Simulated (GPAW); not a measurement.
## Dielectric function and optical constants of RbBr

Aim: the dielectric function of RbBr, and the optical constants that follow from it. The cell comes from an older database entry, whose edges can differ from later determinations, mostly by under a per cent.

Calculated with GPAW 26.7.0; DFT, PBE, plane-wave PAW (GPAW data sets), scalar-relativistic, RPA, optical limit.

Most raw output is cut from this account.

The database entry behind the starting cell differs from later determinations by our own check (about 0.5 % short), so it need not match the best structure at ambient conditions.

## Step 1: The starting structure

Symmetry: Fm-3m, No. 225, cubic system. The conventional cell has a = 6.854 Å, b = 6.854 Å, c = 6.854 Å, α = 90.00°, β = 90.00°, γ = 90.00°. Rb has 6 Br at 3.43 Å nearest. Nearest to Br lie 6 Rb at 3.43 Å. Farther neighbours and most contacts between anions are not listed.

## Step 2: Ground state

First the ground state: is it a metal or has it a gap?

This step: DFT, PBE, plane-wave PAW (GPAW data sets), scalar-relativistic, ground state (GPAW 26.7.0).

gs.py

```python
from ase import Atoms
from ase.dft.bandgap import bandgap
from gpaw import GPAW, PW, FermiDirac

atoms = Atoms(['Rb', 'Br'],
              cell=[[0.000000000000, 3.427000000000, 3.427000000000],
                    [3.427000000000, 0.000000000000, 3.427000000000],
                    [3.427000000000, 3.427000000000, 0.000000000000]],
              scaled_positions=[[0.000000000000, 0.000000000000, 0.000000000000],
                                [0.500000000000, 0.500000000000, 0.500000000000]],
              pbc=[True, True, True])
atoms.calc = GPAW(mode=PW(500), xc='PBE', kpts={'size': (6, 6, 6), 'gamma': True},
                  occupations=FermiDirac(0.05), maxiter=150, txt='gs.txt')
print('energy (eV)', atoms.get_potential_energy())
print('Fermi level (eV)', atoms.calc.get_fermi_level())
print('valence electrons', atoms.calc.get_number_of_electrons())
print('gap (eV)', bandgap(atoms.calc, output=None)[0])
print('direct gap (eV)', bandgap(atoms.calc, direct=True, output=None)[0])
atoms.calc.write('gs.gpw')
```

Launch:

```bash
OMP_NUM_THREADS=1 python gs.py
```

It took 5.8 s on 1 thread of Arm Neoverse V1, shared host; peak memory 0.15 GiB.

Numbers from this step:

| Property | Result |
| --- | --- |
| energy | -6.049 eV |
| Fermi energy | 1.657 eV |
| gap on the k-mesh | 4.368 eV |
| direct gap on the mesh | 4.368 eV |
| electrons | 16 |

There is a gap, 4.37 eV on this mesh (points off the mesh can give less), so no carriers' term is needed.

## Step 3: Bands for the response

The response needs many more empty bands than the density does.

This step: DFT, PBE, plane-wave PAW (GPAW data sets), scalar-relativistic, bands at fixed density (GPAW 26.7.0).

nscf.py

```python
from ase.dft.bandgap import bandgap
from gpaw import GPAW, FermiDirac

calc = GPAW('gs.gpw').fixed_density(kpts={'size': (9, 9, 9), 'gamma': True}, nbands=72, convergence={'bands': 66},
                                    occupations=FermiDirac(0.001), txt='nscf.txt')
print('gap (eV)', bandgap(calc, output=None)[0])
print('direct gap (eV)', bandgap(calc, direct=True, output=None)[0])
print('top band over the Fermi level (eV)', min(calc.get_eigenvalues(kpt=k)[65] for k in range(len(calc.get_ibz_k_points()))) - calc.get_fermi_level())
calc.write('full.gpw', mode='all')
```

Launch:

```bash
OMP_NUM_THREADS=1 python nscf.py
```

The job ended after 2.8 min (1 thread; peak memory 0.24 GiB).

## Step 4: Dielectric function, RPA

Transitions between filled and empty bands, summed over the zone, give the optical response, so mesh, band count and broadening shape it.

The induced potential is part of this response.

This step: DFT, PBE, plane-wave PAW (GPAW data sets), scalar-relativistic, RPA, optical limit (GPAW 26.7.0).

df.py

```python
from gpaw.response.df import DielectricFunction

df = DielectricFunction('full.gpw', frequencies={'type': 'nonlinear', 'domega0': 0.03, 'omega2': 8},
                        ecut=50,
                        eta=0.15,
                        nbands=66,
                        txt='df.txt')
for direction in ['x']:
    df.get_dielectric_function(xc='RPA', direction=direction, filename=f'df_{direction}.csv')
```

Launch:

```bash
OMP_NUM_THREADS=1 python df.py
```

The job ended after 15 s (1 thread; peak memory 0.3 GiB).

Numbers from this step:

```
electronic dielectric constant ε∞, mean over x, y and z (by symmetry where fewer were run) : 2.354
main peak of Im epsilon, first axis                                                        : 7.251 eV
centre of weight of the strongest loss peak in the window                                  : 11.70 eV
```

Some rows of df_x.csv (energy; Re and Im without local fields; Re and Im with them):

```text
0.000000, 2.814276, 0.000000, 2.354277, 0.000000
0.429336, 2.818900, 0.003249, 2.357541, 0.002294
0.878195, 2.833861, 0.006812, 2.368104, 0.004811
1.347938, 2.861454, 0.010937, 2.387601, 0.007732
1.840057, 2.905317, 0.016035, 2.418632, 0.011354
2.356191, 2.971470, 0.022855, 2.465540, 0.016235
2.898142, 3.070750, 0.033024, 2.536261, 0.023611
3.467895, 3.225849, 0.051165, 2.647852, 0.037138
4.067647, 3.502774, 0.103697, 2.852452, 0.079148
4.699832, 3.906176, 0.588767, 3.141024, 0.494189
5.367152, 4.115346, 1.046864, 3.194590, 0.829675
6.072622, 4.397613, 2.111498, 3.311668, 1.356882
6.819608, 3.606747, 3.369069, 3.061618, 2.080657
7.611886, 1.770490, 2.858540, 1.665127, 2.149373
8.453705, 2.774505, 2.178881, 2.039935, 1.176224
9.349861, 0.779450, 3.793080, 1.953854, 2.472634
10.305790, -0.223451, 1.835739, 0.545889, 2.181275
11.327680, 0.743467, 0.874773, 0.547352, 0.966647
12.422601, 1.133232, 1.040486, 0.926135, 0.739300
13.598673, 1.827121, 0.679217, 1.149699, 0.349237
```

Values under the direct gap are tails of Lorentzian lines. Im ε, E ∥ x against photon energy; read off at these points:

photon energy (eV), Im ε, E ∥ x and a bar:
```
     0.00       0.00 
     0.50       0.00 
     1.00       0.01 
     1.50       0.01 
     2.00       0.01 
     2.50       0.02 
     3.00       0.03 
     3.50       0.04 
     4.00       0.07 #
     4.50       0.23 ##
     5.00       0.43 #####
     5.50       0.81 #########
     6.00       1.26 #############
     6.50       1.46 ################
     7.00       2.11 #######################
     7.27       2.81 ##############################
     7.50       2.07 ######################
     8.00       1.28 ##############
     8.50       1.20 #############
     9.00       1.98 #####################
     9.50       2.37 #########################
     9.82       2.71 #############################
    10.00       2.41 ##########################
    10.50       1.83 ####################
    11.00       1.21 #############
    11.50       0.93 ##########
    12.00       0.76 ########
    12.50       0.81 #########
    13.00       0.57 ######
    13.50       0.35 ####
```

Re ε, E ∥ x against photon energy:

```
photon energy (eV)  Re ε, E ∥ x
               0.0         2.35
               0.5         2.36
               1.0         2.37
               1.5         2.40
               2.0         2.43
               2.5         2.48
               3.0         2.55
               3.5         2.66
               4.0         2.82
               4.5         3.09
               5.0         3.09
               5.5         3.06
               6.0         3.43
               6.5         3.12
               7.0         2.91
               7.5         1.75
               8.0         1.58
               8.5         2.09
               9.0         2.39
               9.5         1.67
              10.0        0.797
              10.5        0.240
              11.0        0.343
              11.5        0.620
              12.0        0.684
              12.5        0.911
              13.0        0.777
              13.5         1.06
```

Values under the direct gap are tails of Lorentzian lines. Table of Im ε, E ∥ x by photon energy; read off at these points:

```
photon energy (eV)  without local fields  with local fields
              0.00                     0                  0
              0.50               0.00379            0.00268
              1.00               0.00783            0.00553
              1.50                0.0124            0.00878
              2.00                0.0179             0.0127
              2.50                0.0252             0.0179
              3.00                0.0355             0.0254
              3.50                0.0526             0.0383
              4.00                0.0927             0.0700
              4.50                 0.282              0.230
              5.00                 0.529              0.428
              5.50                  1.03              0.809
              6.00                  1.96               1.26
              6.50                  2.43               1.46
              7.00                  3.39               2.11
              7.21                  3.98               2.77
              7.27                  3.72               2.81
              7.50                  2.75               2.07
              8.00                  1.84               1.28
              8.50                  2.28               1.20
              9.00                  3.88               1.98
              9.28                  3.97               2.37
              9.50                  3.33               2.37
              9.82                  3.06               2.71
             10.00                  2.39               2.41
             10.50                  1.41               1.83
             11.00                 0.979               1.21
             11.50                 0.941              0.934
             12.00                 0.876              0.760
             12.50                  1.08              0.806
             13.00                 0.677              0.571
             13.50                 0.598              0.347
```

Table of reflectivity at normal incidence, E ∥ x by photon energy; read off at these points:

```
photon energy (eV)  reflectivity at normal incidence, E ∥ x (%)
              0.00                                         4.45
              0.50                                         4.46
              1.00                                         4.52
              1.50                                         4.62
              2.00                                         4.78
              2.50                                         4.99
              3.00                                         5.30
              3.50                                         5.74
              4.00                                         6.44
              4.50                                         7.61
              5.00                                         7.79
              5.50                                         8.28
              6.00                                         10.6
              6.50                                         10.2
              7.00                                         12.0
              7.27                                         14.7
              7.50                                         10.8
              8.00                                         6.05
              8.50                                         6.39
              9.00                                         10.6
              9.50                                         12.7
             10.00                                         15.6
             10.50                                         16.4
             11.00                                         11.6
             11.50                                         6.39
             12.00                                         4.53
             12.50                                         3.59
             13.00                                         2.56
             13.50                                        0.709
```

The refractive index n and extinction k by photon energy:

```
photon energy (eV)      n        k
               0.0   1.53        0
               0.5   1.54   8.7e-4
               1.0   1.54  0.00180
               1.5   1.55  0.00283
               2.0   1.56  0.00408
               2.5   1.58  0.00568
               3.0   1.60  0.00796
               3.5   1.63   0.0117
               4.0   1.68   0.0208
               4.5   1.76   0.0653
               5.0   1.76    0.121
               5.5   1.76    0.229
               6.0   1.88    0.336
               6.5   1.81    0.403
               7.0   1.80    0.584
               7.5   1.49    0.693
               8.0   1.34    0.477
               8.5   1.50    0.399
               9.0   1.66    0.597
               9.5   1.51    0.786
              10.0   1.29    0.933
              10.5   1.02    0.896
              11.0  0.896    0.677
              11.5  0.933    0.500
              12.0  0.924    0.411
              12.5   1.03    0.391
              13.0  0.933    0.306
              13.5   1.04    0.167
```

At chosen wavelengths:

```
wavelength (nm)     n      k  R (%)     1/α
           1550  1.54  0.001    4.5   87 µm
            800  1.55  0.003    4.6   22 µm
            633  1.56  0.004    4.8   13 µm
            532  1.57  0.005    4.9  8.3 µm
            450  1.59  0.007    5.1  5.3 µm
            248  1.76  0.121    7.8  163 nm
            193  1.80  0.399   10.0   39 nm
```

Below the direct gap, k and the depth come from the tails of the Lorentzian lines, not from transitions.

Rows near the edge hang on the gap, which this functional as a rule makes too small, and phonon-assisted absorption is left out.

## Step 5: What came out

| Item | Value |
| --- | --- |
| electronic dielectric constant ε∞, mean over x, y and z (by symmetry where fewer were run) (RPA) | 2.35 |
| main peak of Im epsilon, first axis | 7.25 eV |
| centre of weight of the strongest loss peak in the window, first axis | 11.7 eV |

At this level (PBE, RPA) RbBr has ε∞ = 2.35 and n = 1.54 at 1550 nm, and Im ε peaks at 7.3 eV. On the mesh the gap is 4.37 eV and the least direct gap 4.37 eV. Local fields change the static value along x from 2.81 to 2.35 (-16 %). Distinct maxima of Im ε, read by a parabola through the highest points, lie at 5.42 eV (0.85), 7.25 eV (2.8), 9.37 eV (2.5) and 9.84 eV (2.7). Excitons and phonon-assisted transitions are missing; PBE gaps are as a rule too small, which pulls the onset down and ε∞ up. The sum runs over mesh points, so small or evenly spaced maxima can still be ripples of the mesh.

[Machine, clock and banner lines and Python warnings are left out of the logs.]

[Logs are printed without paths, hosts, clocks, repeated set-up lines and the standing remarks that a program may print on its own settings, such as how far it seeks lower states.]

[Hosts, paths, dates, database ids (printed as entryN), source tags and the programs' standing remarks are cut or masked in the printed files.]
